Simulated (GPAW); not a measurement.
Records of electronic-structure calculations.

```cif
data_batio3
_symmetry_space_group_name_H-M 'Pm-3m'
_symmetry_Int_Tables_number 221
_cell_length_a 4.0060
_cell_length_b 4.0060
_cell_length_c 4.0060
_cell_angle_alpha 90.000
_cell_angle_beta 90.000
_cell_angle_gamma 90.000
_cell_volume 64.29
loop_
_atom_site_label
_atom_site_type_symbol
_atom_site_symmetry_multiplicity
_atom_site_Wyckoff_symbol
_atom_site_fract_x
_atom_site_fract_y
_atom_site_fract_z
_atom_site_occupancy
Ba1 Ba 1 b 0.50000 0.50000 0.50000 1
Ti1 Ti 1 a 0.00000 0.00000 0.00000 1
O1 O 3 d 0.00000 0.00000 0.50000 1
_calc_subject 'Optical response of BaTiO3'
_calc_method 'DFT, PBE, plane-wave PAW (GPAW data sets), scalar-relativistic, RPA, optical limit (and 2 further levels or steps)'
_calc_program 'GPAW 26.7.0'
_calc_settings_of_one_run 'response mesh 8×8×8, line width 0.15 eV, local field cutoff 60 eV, cutoff 500 eV, RPA kernel'
_calc_cost '3 runs, 71 s in all on 1 thread of Arm Neoverse V2, shared host (the runs of this entry)'
_calc_notes 'In this version of GPAW the matrix elements of the optical limit are incomplete, which can lower ε − 1 by up to a tenth where first-row anions or d states rule, and shift it by more in d metals. Excitons and phonon-assisted transitions are missing; PBE gaps are as a rule too small, which pulls the onset down and ε∞ up. Distinct maxima of Im ε, read by a parabola through the highest points, lie at 3.35 eV (5.1), 4.02 eV (7.2), 7.19 eV (4.6) and 9.04 eV (4.5). Spin-orbit coupling is left out although heavy atoms are present.'
_calc_electronic_dielectric_constant_eps_infinity_mean_over_x_y_and_z_by_symmetry_where_fewer_were_run_rpa '6.04'
_calc_main_peak_of_im_epsilon_first_axis '4.02 eV'
_calc_centre_of_weight_of_the_strongest_loss_peak_in_the_window_first_axis '13.1 eV'
```

```cif
data_bes
_symmetry_space_group_name_H-M 'F-43m'
_symmetry_Int_Tables_number 216
_cell_length_a 4.8500
_cell_length_b 4.8500
_cell_length_c 4.8500
_cell_angle_alpha 90.000
_cell_angle_beta 90.000
_cell_angle_gamma 90.000
_cell_volume 114.08
loop_
_atom_site_label
_atom_site_type_symbol
_atom_site_symmetry_multiplicity
_atom_site_Wyckoff_symbol
_atom_site_fract_x
_atom_site_fract_y
_atom_site_fract_z
_atom_site_occupancy
S1 S 4 c 0.25000 0.25000 0.25000 1
Be1 Be 4 a 0.00000 0.00000 0.00000 1
_calc_subject 'How BeS absorbs and reflects light'
_calc_method 'DFT, PBE, plane-wave PAW (GPAW data sets), scalar-relativistic, RPA, optical limit (and 2 further levels or steps)'
_calc_program 'GPAW 26.7.0'
_calc_settings_of_one_run 'response mesh 12×12×12, line width 0.15 eV, local field cutoff 60 eV, cutoff 500 eV, RPA kernel'
_calc_cost '3 runs, 26 s in all on 1 thread of Arm Neoverse V2, shared host (the runs of this entry)'
_calc_notes 'The database entry behind the starting cell differs from later determinations by our own check (0.1 to 0.3 % short, probably kX units). Excitons and phonon-assisted transitions are missing; PBE gaps are as a rule too small, which pulls the onset down and ε∞ up. Distinct maxima of Im ε, read by a parabola through the highest points, lie at 6.93 eV (15), 7.60 eV (12), 9.66 eV (6.0) and 11.53 eV (2.7).'
_calc_electronic_dielectric_constant_eps_infinity_mean_over_x_y_and_z_by_symmetry_where_fewer_were_run_rpa '4.92'
_calc_main_peak_of_im_epsilon_first_axis '6.93 eV'
```

```cif
data_li2o
_symmetry_space_group_name_H-M 'Fm-3m'
_symmetry_Int_Tables_number 225
_cell_length_a 4.6100
_cell_length_b 4.6100
_cell_length_c 4.6100
_cell_angle_alpha 90.000
_cell_angle_beta 90.000
_cell_angle_gamma 90.000
_cell_volume 97.97
loop_
_atom_site_label
_atom_site_type_symbol
_atom_site_symmetry_multiplicity
_atom_site_Wyckoff_symbol
_atom_site_fract_x
_atom_site_fract_y
_atom_site_fract_z
_atom_site_occupancy
O1 O 4 a 0.00000 0.00000 0.00000 1
Li1 Li 8 c 0.25000 0.25000 0.75000 1
_calc_subject 'Dielectric function and optical constants of Li2O'
_calc_method 'DFT, PBE, plane-wave PAW (GPAW data sets), scalar-relativistic, RPA, optical limit (and 2 further levels or steps)'
_calc_program 'GPAW 26.7.0'
_calc_settings_of_one_run 'response mesh 12×12×12, line width 0.2 eV, local field cutoff 60 eV, cutoff 500 eV, RPA kernel'
_calc_cost '3 runs, 24 s in all on 1 thread of Arm Neoverse V2, shared host (the runs of this entry)'
_calc_notes 'In this version of GPAW the matrix elements of the optical limit are incomplete, which can lower ε − 1 by up to a tenth where first-row anions or d states rule, and shift it by more in d metals. Excitons and phonon-assisted transitions are missing; PBE gaps are as a rule too small, which pulls the onset down and ε∞ up. Distinct maxima of Im ε, read by a parabola through the highest points, lie at 7.40 eV (3.5), 11.54 eV (2.0), 13.31 eV (2.8) and 18.04 eV (0.92).'
_calc_electronic_dielectric_constant_eps_infinity_mean_over_x_y_and_z_by_symmetry_where_fewer_were_run_rpa '2.68'
_calc_main_peak_of_im_epsilon_first_axis '7.40 eV'
```

[Machine, clock and banner lines and Python warnings are left out of the logs.]

[Logs are printed without paths, hosts, clocks, repeated set-up lines and the standing remarks that a program may print on its own settings, such as how far it seeks lower states.]

[Hosts, paths, dates, database ids (printed as entryN), source tags and the programs' standing remarks are cut or masked in the printed files.]
